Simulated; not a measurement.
# Phonons of LaSe (Fm-3m) against volume, part 2 of 2

Aim: how the phonons of LaSe (Fm-3m) shift with volume, and the thermal expansion that follows.

DFT PBEsol, scalar-relativistic, plane waves, PAW; PAW set soft_1.

So far, highest frequency on the path or at a solved wavevector (cm⁻¹): step 2 (phonons on a q mesh) 188; step 4 (phonons at the other volume, volume ratio 0.97) 198.

## Step 5: Relaxing at another volume, volume ratio 1.03

The volume is scaled by 1.03 and held; symmetry leaves nothing to relax, so this is a single point. The modes can then be followed against volume.

Contents of input.yaml:

```yaml
crystal:
  lattice:
    - [0.0, 3.0390906181, 3.0390906181]
    - [3.0390906181, 0.0, 3.0390906181]
    - [3.0390906181, 3.0390906181, 0.0]
  atoms:
    - { symbol: La, position: [0.0, 0.0, 0.0] }
    - { symbol: Se, position: [0.5, 0.5, 0.5] }
kpoints:
  mp_grid: { grid: [12, 12, 12] }
hamiltonian:
  xc: pbesol
  pseudopotentials: { kind: paw, paw: { folder: soft_1 }, xc_functional: pbe }
scf:
  occupations: { method: methfessel_paxton, width: 0.2 }
output:
  forces: true
  stress: true
  eigenvalues: true
```

The run is started by

```
$ dft run input.yaml --threads 4 --pin off --max-ram 10240MiB --backend cpu --events-out ev --progress --plain --runs-dir out
```

Numbers of over 12 decimals in the logs are rounded to 6 here.

Log:

```text
[...]
Crystal: 2 atoms, lattice volume = 56.139 Å³
Basis set: ecut = 420 eV, 1067 PW (Γ), exchange–correlation on 60×60×60 points (8 copies of the dense FFT grid, shifted against one another)
Bands: 18, of which v1, the nominal top of the filled ones, is band 14 counted from 1 (13 counted from 0)
Symmetry: 48 space group operations
[...]
k-points: 72 of 1728
[...]
k-point 0: bands = [... 10 lower, 8.7843, 8.7843, 8.7843, 11.8091, 11.8091, 11.8091, 12.6954, 12.7018, ... 4 higher]
  k-point 1: bands = [... 10 lower, 8.4912, 8.6274, 8.6274, 11.7822, 11.9033, 11.9033, 12.8503, 12.8503, ... 4 higher]
  k-point 2: bands = [... 10 lower, 7.8512, 8.2666, 8.2666, 11.7707, 12.1555, 12.1555, 13.0820, 13.0820, ... 4 higher]
  k-point 71: bands = [... 10 lower, 7.2267, 8.0026, 8.0026, 12.1388, 12.1388, 13.1787, 13.1787, 13.2408, ... 4 higher]
[key lines of the parts left out:]
SCF converged after 9 iterations
Free energy (F): -11589.732899 eV
Fermi energy:    11.687907 eV
P = ⅓ Tr σ = -2.1353 GPa (-21.353 kbar)
```

Wall time 1.4 s (4 threads of Arm Neoverse V2, shared host); peak memory 0.41 GiB.

Numbers from this step:

| Quantity | Value |
| --- | --- |
| pressure | -2.135 GPa |
| volume per atom | 28.07 Å³ |

The run ends at a pressure of -2.14 GPa.

## Step 6: Phonons at the other volume, volume ratio 1.03

The phonons are repeated at this volume on the same k and q meshes.

Changes to input.yaml since step 5:

```diff
@@ -16,4 +16,11 @@
 output:
-  forces: true
-  stress: true
   eigenvalues: true
+phonons:
+  method: dfpt
+  qmesh: [4, 4, 4]
+  temperatures: { t_max: 1000, t_step: 50 }
+  qpath:
+    path:
+      - [[0.0, 0.0, 0.0], [0.5, 0.0, 0.5], [0.625, 0.25, 0.625]]
+      - [[0.375, 0.375, 0.75], [0.0, 0.0, 0.0], [0.5, 0.5, 0.5], [0.5, 0.25, 0.75], [0.5, 0.0, 0.5]]
+    npoints: 10
```

Log:

```text
[...]
Crystal: 2 atoms, lattice volume = 56.139 Å³
Basis set: ecut = 420 eV, 1067 PW (Γ), exchange–correlation on 60×60×60 points (8 copies of the dense FFT grid, shifted against one another)
Bands: 18, of which v1, the nominal top of the filled ones, is band 14 counted from 1 (13 counted from 0)
Symmetry: 48 space group operations
k-points: 72 of 1728
[...]
k-point 71: bands = [... 10 lower, 7.2267, 8.0026, 8.0026, 12.1387, 12.1387, 13.1786, 13.1786, 13.2407, ... 12 higher]
[...]
ASR residual: 5.053e-5 → 0.000e0 eV/Å²; symmetrization residual: 7.128e-6 eV/Å²
  ASR residual per site (eV/Å²): 5.05e-5 1.10e-5
  Γ frequencies (cm⁻¹): 0.00 0.00 0.00 177.91 177.91 177.91
--- Phonons (arbitrary-q DFPT): 8 irreducible q on the 4×4×4 mesh ---
[...]
interpolated dispersion: 62 rows × 6 modes
[...]
[key lines of the parts left out:]
SCF converged after 12 iterations
Free energy (F): -11589.732899 eV
Fermi energy:    11.687882 eV
```

The job ended after 6 min (4 threads; peak memory 5.4 GiB).

Numbers from this step:

```
sum-rule residual before enforcement                       : 5.05e-5 eV/Å²
highest frequency on the path or at a solved wavevector    : 177.9 cm⁻¹
mean frequency                                             : 119.4 cm⁻¹
Debye temperature (second moment)                          : 236 K
logarithmic mean frequency                                 : 110.4 cm⁻¹
highest optical mode at the zone centre (no LO-TO term)    : 177.9 cm⁻¹
lowest optical zone-centre mode                            : 177.9 cm⁻¹
lowest mode on the q mesh (acoustic modes at Γ apart)      : 44.08 cm⁻¹
zero-point energy per atom                                 : 22.2 meV
heat capacity at 300 K                                     : 24.19 J/(mol atoms K)
vibrational entropy at 300 K                               : 41.18 J/(mol atoms K)
edges of the widest gap between branches, on path and mesh : 101.4, 147.3 cm⁻¹
```

The highest optical mode at the zone centre (no LO-TO term) is 177.9 cm⁻¹, -10.0 cm⁻¹ against the base run.

## Step 7: Grüneisen parameters

The Grüneisen parameter of a mode is minus the logarithmic change of its frequency with volume, −d ln ω / d ln V; weighted by heat capacity it gives the expansion.

This step gave:

| Quantity | Value |
| --- | --- |
| bulk modulus | 77.6 GPa |

Phonon branches along the path, in cm⁻¹:

```tsv
point	branch 1	branch 2	branch 3	branch 4	branch 5	branch 6
Γ	0	0	0	188	188	188
halfway	44	44	105	162	181	181
X	67	67	74	174	176	176
halfway	71	74	75	174	174	174
U	65	88	91	169	170	173
jump to K	65	88	91	169	170	173
halfway	48	90	102	166	168	179
Γ	0	0	0	188	188	188
halfway	69	69	83	174	177	177
L	102	108	108	155	155	162
halfway	83	85	108	159	168	168
W	72	72	103	160	174	174
halfway	70	73	85	170	174	176
X	67	67	74	174	176	176
```

The same for volume x 0.97:

```tsv
point	branch 1	branch 2	branch 3	branch 4	branch 5	branch 6
Γ	0	0	0	198	198	198
X	67	67	74	186	188	188
U	65	92	94	179	180	185
K	65	92	94	179	180	185
Γ	0	0	0	198	198	198
L	111	114	114	163	163	170
W	72	72	110	168	185	185
X	67	67	74	186	188	188
```

The same for volume x 1.03:

```tsv
point	branch 1	branch 2	branch 3	branch 4	branch 5	branch 6
Γ	0	0	0	178	178	178
X	66	66	73	163	166	166
U	65	85	87	159	160	162
K	65	85	87	159	160	162
Γ	0	0	0	178	178	178
L	93	101	101	147	147	155
W	72	72	96	152	162	162
X	66	66	73	163	166	166
```

The first set of phonon branches as a text plot (rows in cm⁻¹):

```
    194 |
    186 |******                  **********
    178 |   *  *********     *******       **              ******
    169 |    **  ****   *****   **           **      **********
    161 |      **          *****               **************
    153 |                                       ****
    145 |
    136 |
    128 |
    120 |
    112 |                    ***                 ** ***
    103 |      **           *****              *****   *****
     95 |    **            *                 **    ***      *
     87 |        *       **     **          *        **      *
     78 |   *     ***  **        *           *         **   * *
     70 |            ****         **       **            ********
     62 |        ****    ******   **
     54 |  *    *              *          **
     45 |      *                *   *     *
     37 |    **                  *  *    *
     29 | * *                     ** *   *
     21 |  *                        **  *
     12 | *                          *  *
      4 |*                            **
         Γ           X  U|K            Γ         L        W     X
```

Mode Grueneisen parameter -dln(w)/dln(V), modes matched by rank; at Γ the acoustic branches take the value of a neighbouring point of the path. The mode Grüneisen parameters at the labelled points ():

```tsv
point	branch 1	branch 2	branch 3	branch 4	branch 5	branch 6
Γ	-0.91	-0.91	2.24	1.81	1.81	1.81
halfway	-0.50	-0.50	2.44	1.61	1.93	1.93
X	0.08	0.08	0.30	2.20	2.05	2.05
halfway	0.21	0.57	0.60	2.18	2.02	2.02
U	-0.05	1.29	1.40	1.94	1.91	2.17
jump to K	-0.05	1.29	1.40	1.94	1.91	2.17
halfway	-0.45	2.26	2.10	1.68	1.65	1.97
Γ	-0.85	2.39	1.64	1.81	1.81	1.81
halfway	1.92	1.92	1.64	1.81	1.76	1.76
L	2.91	2.02	2.02	1.67	1.67	1.54
halfway	1.46	1.27	2.20	1.64	1.99	1.91
W	0.14	0.14	2.29	1.62	2.15	2.15
halfway	0.14	0.20	1.39	1.91	2.19	2.08
X	0.08	0.08	0.30	2.20	2.05	2.05
```

The mode Grüneisen parameters as a text plot (rows in , shown from -0.9 to 2.5 only):

```
   2.44 |    ***                     ***       *
   2.30 |****   *            ********                    **
   2.16 |           *************             *    **************
   2.02 |       **********     **       ****  *****   ***    ****
   1.87 |******* *       ****    **** *** ****     ****     **
   1.73 | ***   *          **   ******  *************       **
   1.59 |    ***           * ****    ***    *  ***** *******
   1.45 |                 *               **          *
   1.30 |                **              *            *
   1.16 |         **     *              *
   1.02 |                                              *      *
   0.87 |               *
   0.73 |                                               *
   0.59 |           *  *                                *
   0.45 |                                                      *
   0.30 |            **                                        **
   0.16 |             ***                                ********
   0.02 |         ****   **                                     *
  -0.12 |        *
  -0.27 |       *          **
  -0.41 |                    ****
  -0.55 |      *                 *
  -0.70 |    **                   **
  -0.84 |** *                       ****
         Γ           X  U|K            Γ         L        W     X
```

(dS/dlnV)/C_V. The thermodynamic Grueneisen parameter by temperature:

```tsv
temperature (K)	thermodynamic Grueneisen parameter
50	1.34
100	1.52
150	1.56
200	1.57
250	1.58
300	1.59
350	1.59
400	1.59
450	1.59
500	1.59
550	1.59
600	1.59
650	1.59
700	1.59
750	1.59
800	1.59
850	1.59
900	1.59
950	1.59
1000	1.59
```

Gamma C_V/(B V) at the static volume. Table of volume expansion by temperature:

```tsv
temperature (K)	volume expansion (1e-6/K)
50	10.9
100	22.5
150	26.8
200	28.6
250	29.5
300	30.0
350	30.3
400	30.5
450	30.6
500	30.8
550	30.8
600	30.9
650	30.9
700	31.0
750	31.0
800	31.0
850	31.0
900	31.1
950	31.1
1000	31.1
```

## Step 8: Results

| Quantity | Value |
| --- | --- |
| bulk modulus | 77.6 GPa |
| thermodynamic Grüneisen parameter at 300 K | 1.586 |
| volume expansion at 300 K, estimated | 30.01 × 10⁻⁶ K⁻¹ |

**Reading.** By this estimate the volume grows by 30.0 × 10⁻⁶ per kelvin at 300 K. The highest optical mode at Γ goes from 198 to 178 cm⁻¹ as the cell grows, a Grüneisen parameter of 1.80. Mode parameters on the path run from -1.0 to 2.9, with a median of 1.8. Modes with negative values stiffen as the cell grows and pull against the expansion. Branches are matched by rank, so values near crossings are rough. The expansion is the Grüneisen estimate at the static volume, with the static bulk modulus. With no gap, or one that is small against the smearing, the frequencies hang on the k mesh and the smearing, most of all near Kohn anomalies. The phonon runs are without spin polarisation, although the cell has an odd electron count. Spin-orbit coupling is left out, which can matter for the heavy elements here. The PAW files were made for PBE and serve the other functionals too.

[Logs are printed without paths, hosts, clocks, repeated set-up lines and the standing remarks that a program may print on its own settings, such as how far it seeks lower states.]

[Hosts, paths, dates, database ids (printed as entryN), source tags and the programs' standing remarks are cut or masked in the printed files.]
